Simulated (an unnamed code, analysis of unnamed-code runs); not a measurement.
# Ni_Mg in MgH2 (P4_2/mnm), charge 0, part 2 of 2

Wanted: the geometry of Ni_Mg at charge 0 in MgH2 (P4_2/mnm), and the states that it brings. We take a cell of 72 host atoms with 1 Mg taken out and 1 Ni put in.

unnamed code; plane-wave PAW DFT, PBEsol+U (4 eV); relaxation and single points of a defect supercell.

So far: Set-up; Relaxing the atoms, PBEsol+U (4 eV).

**3. Levels and charges at this geometry**

Level of this step: plane-wave PAW DFT, PBEsol+U; single point of a neutral defect supercell on the structure relaxed with PBEsol+U (unnamed code).

This run also reports how far each state near the gap is spread.

q0.point/input.yaml

```yaml
crystal:
  checkpoint: "../q0.relax_smeared.run"
  host: checkpoint
basis:
  ecutwfc: 420
  xc_grid: 2
hamiltonian:
  xc: pbesol
  hubbard: { sites: [{ species: Ni, l: d, u_eff: 4.0 }] }
kpoints:
  mp_grid: { grid: [1, 1, 1] }
scf:
  occupations: { method: fermi_dirac, width: 0.01 }
  max_iter: 80
output:
  forces: true
  eigenvalues: true
  charged_corrections:
    epsilon: [4.16, 4.16, 4.21]
    static_epsilon: [11.89, 11.89, 8.5]
    defect_position: [0.5, 0.5, 0.666667]
  eigenstates: { localisation: true }
  populations: true
  band_densities: [{ bands: [v1, v1] }, { bands: [c1, c1] }]
  write_density: true
  write_potential: true
  volumetric_format: npy
checkpoint:
  read: "../q0.relax_smeared.run"
  write: "../q0.point.run"
  compress: false
  write_wavefunctions: false
  write_every: 100000
```

Launch:

```bash
dft run input.yaml --threads 4 --pin off --max-ram 7536MiB --backend cpu --events-out ev --progress --plain --runs-dir out
```

Numbers of over 12 decimals in the logs are rounded to 6 here.

Output:

```text
[...]
crystal.checkpoint: the structure is that of <dir>, a `relax` run, at its step 9: its result, under pbesol at a charge of 0 e; 72 atoms read, 0 with a starting moment; crystal.structure_sha256 for this input is
[...]
Crystal: 72 atoms, lattice volume = 723.489 Å³
Basis set: ecut = 420 eV, 14111 PW (Γ), exchange–correlation on 120×120×128 points (8 copies of the dense FFT grid, shifted against one another)
Bands: 220, of which v1, the nominal top of the filled ones, is band 148 counted from 1 (147 counted from 0)
Symmetry: 1 space group operations
[...]
k-points: 1
[...]
SCF iter   1: F=—  HF=-50541.602730 eV  |F-HF|=—  |Δ(HF+E_count)|=         —  Δρ=3.01e-6  dr2=5.74e-8  ethr=6.13e-11  ⟨swp⟩=3.0  Hψ=515  notcnv=0
[...]
SCF iter   2: F=-50541.602730 eV  HF=-50541.602730 eV  |F-HF|=9.33e-8  |Δ(HF+E_count)|=   1.28e-8  Δρ=4.37e-6  dr2=9.90e-8  ethr=1.94e-11  ⟨swp⟩=7.0  Hψ=1015  notcnv=0
SCF 1 converged in 2 iterations: F = -50541.602730 eV  dr2 = 9.90e-8
[...]
SCF converged after 2 iterations
Free energy (F): -50541.602730 eV
[...]
Internal energy: -50541.602730 eV  (E = F + TS)
E sigma→0 (E₀):  -50541.602730 eV
Fermi energy:    4.200271 eV
[...]
--- Forces (eV/Å), atoms counted from 1 ---
  atom   1  Mg     0.00086037     0.00079997     0.00014693
  atom   2  Mg     0.00257735    -0.00189369     0.00068153
  [... 12 atoms left out ...]
  atom  15  H      0.00175968     0.00133755     0.00017690
  [... 12 atoms left out ...]
  atom  28  H     -0.00004994    -0.00019114     0.00115971
  [... 5 atoms left out ...]
  atom  34  H     -0.00443490     0.00491066     0.00375808
  [... 13 atoms left out ...]
  atom  48  H      0.00419700    -0.00420995    -0.00212157
  [... 5 atoms left out ...]
  atom  54  H     -0.00012886     0.00046599     0.00004419
  [... 1 atom left out ...]
  atom  56  Mg     0.00157471    -0.00212070    -0.00054355
  [... 5 atoms left out ...]
  atom  62  Mg    -0.00110156     0.00103574     0.00121546
  [... 4 atoms left out ...]
  atom  67  Mg     0.00054618     0.00035509    -0.00073443
  atom  68  Ni    -0.00079252    -0.00168071    -0.00209445
  [... 2 atoms left out ...]
  atom  71  H     -0.00085186    -0.00082644    -0.00001876
  [... 1 atom left out ...]
  max |Σ_I F_I| component: 1.17e-5 eV/Å
--- Band table (eV) ---
[...]
Occupation matrices written to <dir>
--- Löwdin populations: 72 sites ---
  site symbol       q [e]
     0     Mg      8.5622
     1     Mg      8.5614
  [... 12 atoms left out ...]
    14      H      1.4431
  [... 12 atoms left out ...]
    27      H      1.6257
  [... 5 atoms left out ...]
    33      H      1.4381
  [... 13 atoms left out ...]
    47      H      1.4391
  [... 5 atoms left out ...]
    53      H      1.6267
  [... 1 atom left out ...]
    55     Mg      8.5636
  [... 5 atoms left out ...]
    61     Mg      8.5636
  [... 4 atoms left out ...]
    66     Mg      8.5703
    67     Ni     17.5251
  [... 2 atoms left out ...]
    70      H      1.4431
  [... 1 atom left out ...]
  spilling = 0.007073 (of n_electrons = 296.000000)
--- Band densities, each state counted as filled ---
  window                                       electrons  max residual (eV)  cut levels
  bands: [v1, v1]                               2.000000             3.8e-9           0
  bands: [c1, c1]                               2.000000             4.7e-4           0
```

The job ended after 2.7 s (4 threads of Arm Neoverse V2, shared host; peak memory 0.76 GiB).

From eigenstates.tsv, first k-point; energies on the run's zero. The participation number counts the atoms that a state is spread over, of 72; bands count from 0.

| spin | band | energy (eV) | occupation | participation | largest share on | share |
| --- | --- | --- | --- | --- | --- | --- |
| both | 142 | 1.660 | 2.00 | 26.4 | H21 | 0.07 |
| both | 143 | 1.672 | 2.00 | 18.6 | H24 | 0.14 |
| both | 144 | 1.677 | 2.00 | 12.5 | Ni68 | 0.24 |
| both | 145 | 1.685 | 2.00 | 23.0 | Ni68 | 0.11 |
| both | 146 | 1.774 | 2.00 | 20.5 | H54 | 0.11 |
| both | 147 | 3.682 | 2.00 | 4.3 | Ni68 | 0.45 |
| both | 148 | 4.718 | 0.00 | 6.9 | Ni68 | 0.34 |
| both | 149 | 6.594 | 0.00 | 58.1 | H24 | 0.02 |
| both | 150 | 6.813 | 0.00 | 48.3 | Ni68 | 0.06 |
| both | 151 | 6.883 | 0.00 | 42.4 | H45 | 0.04 |
| both | 152 | 7.018 | 0.00 | 54.9 | H22 | 0.03 |

Under PBEsol+U (4 eV) at the zone centre alone, the highest filled state is spread over 4 of 72 atoms, and the lowest empty one, 1.04 eV above it, is spread over 7 of 72 atoms.

Löwdin populations of the atoms near the centre, and their excess over far atoms of the same element, which can also hold differences between inequivalent host sites (the log counts sites from 0):

| atom | distance from the centre (Å) | electrons | excess |
| --- | --- | --- | --- |
| Ni68 | 0.01 | 17.525 | - |
| H34 | 1.57 | 1.438 | -0.238 |
| H71 | 1.57 | 1.443 | -0.233 |
| H15 | 1.57 | 1.443 | -0.233 |
| H48 | 1.57 | 1.439 | -0.237 |
| H28 | 1.99 | 1.626 | -0.050 |
| H54 | 2.00 | 1.627 | -0.049 |
| Mg56 | 2.95 | 8.564 | 0.001 |

Smooth density of the highest filled band in the ab plane at fractional z = 0.667, through the centre, with atoms of Mg and H and Ni within 0.45 Å of it.

Ten steps, logarithmic in the rise over the least value, from '_' (0.0 Å⁻³) to '@' (2.1 Å⁻³), each cell a mean:
```
__________________________________________________
__________________________________________________
__________________________________________________
__________________________________________________
__________________________________________________
__________________________________________________
__________________________________________________
________________________________..________________
______________________________....________________
__________________________..______________________
______________________==**++--____________________
______________________**@@%%--____________________
____________________..++%%%%::____________________
______________________::::::..____________________
________________....______________________________
________________....______________________________
__________________________________________________
__________________________________________________
__________________________________________________
__________________________________________________
__________________________________________________
__________________________________________________
__________________________________________________
__________________________________________________
```
Columns run along a (9.0 Å), rows up along b (9.0 Å). Atoms in or near the plane, at fractional coordinates: Mg at (0.00, 0.00), H at (0.38, 0.38), H at (0.16, 0.16), Mg at (0.00, 0.50), H at (0.34, 0.86), H at (0.14, 0.66), Mg at (0.50, 0.00), H at (0.86, 0.34), H at (0.66, 0.14), Ni at (0.50, 0.50), H at (0.84, 0.84), H at (0.62, 0.62).

Smooth density of the lowest empty band in the ab plane at fractional z = 0.667, through the centre, with atoms of Mg and H and Ni within 0.45 Å of it.

Ten steps, logarithmic in the rise over the least value, from '0' (0.0 Å⁻³) to '9' (1.8 Å⁻³), each cell a mean:
```
0000000000000000000000000
0000000000000000000001110
0000000000000000000011110
0000000000000000000012110
0000000000000000100001100
0000000000000001111000000
0000000000000012222100000
0000000000000012332100000
0000000000000003332100000
0000000000000311221100000
0000000000046850000000000
0000000000169950000000000
0000000000389720000000000
0000001111154110000000000
0000011233100000000000000
0000012233200000000000000
0000011232100000000000000
0000001222100000000000000
0000000111000000000000000
0011200000000000000000000
0012210000000000000000000
0011100000000000000000000
0000000000000000000000000
0000000000000000000000000
```
Columns run along a (9.0 Å), rows up along b (9.0 Å). Atoms in or near the plane, at fractional coordinates: Mg at (0.00, 0.00), H at (0.38, 0.38), H at (0.16, 0.16), Mg at (0.00, 0.50), H at (0.34, 0.86), H at (0.14, 0.66), Mg at (0.50, 0.00), H at (0.86, 0.34), H at (0.66, 0.14), Ni at (0.50, 0.50), H at (0.84, 0.84), H at (0.62, 0.62).

Valence density in the ab plane at fractional z = 0.667, through the centre, with atoms of Mg and H and Ni within 0.45 Å of it. It is the smooth field of the valence electrons, not physical close to the nuclei.

Ten steps, logarithmic in the rise over the least value, from '0' (0 e/Å³) to '9' (38 e/Å³), each cell a mean:
```
7510000000057720000000026
3100000011013200000000002
0000000122100000000011100
0000000132100000000123100
0000000111000000000122100
0000000000000000000011000
0001100000000000000000000
0013210000000001100000000
0012210000000113210000000
1011100000012222210000000
6300000000157631100000015
8610000000279951000000037
7510000001268841000000026
3100000012234420000000012
0000000013211100000012110
0000000012110000000023210
0000000001000000000012100
0000000000000000000001000
0001110000000000110000000
0012320000000001221000000
0012210000000001321000000
1001100000001101110000000
6300000000035510000000015
8610000000168830000000037
```
Columns run along a (9.0 Å), rows up along b (9.0 Å). Atoms in or near the plane, at fractional coordinates: Mg at (0.00, 0.00), H at (0.38, 0.38), H at (0.16, 0.16), Mg at (0.00, 0.50), H at (0.34, 0.86), H at (0.14, 0.66), Mg at (0.50, 0.00), H at (0.86, 0.34), H at (0.66, 0.14), Ni at (0.50, 0.50), H at (0.84, 0.84), H at (0.62, 0.62).

From the caveats of place-levels on the PBEsol+U (4 eV) run of this state at the zone centre alone, each cut to its opening words:

- charge 0: its only k-point is the zone centre, where a defect's energies can be off by tenths of an eV or more
- charge 0: its displacements don't fall off away from the defect: farther atoms stand 0.029 Å off the host's places

**4. Outcome**

```
charge                                                                 : 0
total moment                                                           : none, the run has no spin polarisation
energy over the lowest state of this charge, uncorrected               : 0.53 eV
energy gained in the first finished relaxation of this state as set up : 2.05 eV, from the randomly displaced start
largest displacement from the ideal sites                              : 0.40 Å
neighbours of Ni68                                                     : H 1.57, H 1.57, H 1.57, H 1.57, H 1.98, H 2.00 Å
move of Ni68 off its site                                              : 0.01 Å
highest filled state at the first k-point                              : spread over 4 of 72 atoms
lowest empty state at the first k-point                                : 1.04 eV above it, spread over 7 of 72 atoms
```

At charge 0 the cell relaxes by 2.05 eV from its start (a figure that depends in part on that start) in its first finished relaxation; after the last one (PBEsol+U (4 eV)) atoms stand up to 0.40 Å from the ideal sites; at the first k-point the highest filled state is spread over 4 of 72 atoms and the lowest empty one lies 1.04 eV above it. place-levels (PBEsol+U) holds charge 0 at 2 μB (lowest) and 0 μB (0.53 eV over the lowest), and puts (+1/0) at 1.42 eV above the valence top, with a gap of 3.47 eV. Another run of this charge, with another spin or start, lies 0.53 eV lower under PBEsol+U (4 eV) at the zone centre alone, so this is not the ground state. The energy fell by 2.050 eV from the randomly displaced start; against the sites as typed, H34 ends farthest off, by 0.40 Å, once the mean shift is taken out. Keep in mind: sampling at the zone centre alone can move energies of charged and open-shell states by tenths of an eV or more in cells of this size; the images are only 9.0 Å apart; the impurity's levels and spin depend on the U chosen (Ni d 4.0 eV).

[Logs are printed without paths, hosts, clocks, repeated set-up lines and the standing remarks that a program may print on its own settings, such as how far it seeks lower states.]

[Hosts, paths, dates, database ids (printed as entryN), source tags and the programs' standing remarks are cut or masked in the printed files.]

[A defect's name tells the site on which it was built; relaxed atoms can leave that site.]

[For some hosts the program warned that the k-mesh of the response run may be too coarse for force constants and the static dielectric constant; such warnings are not shown here.]
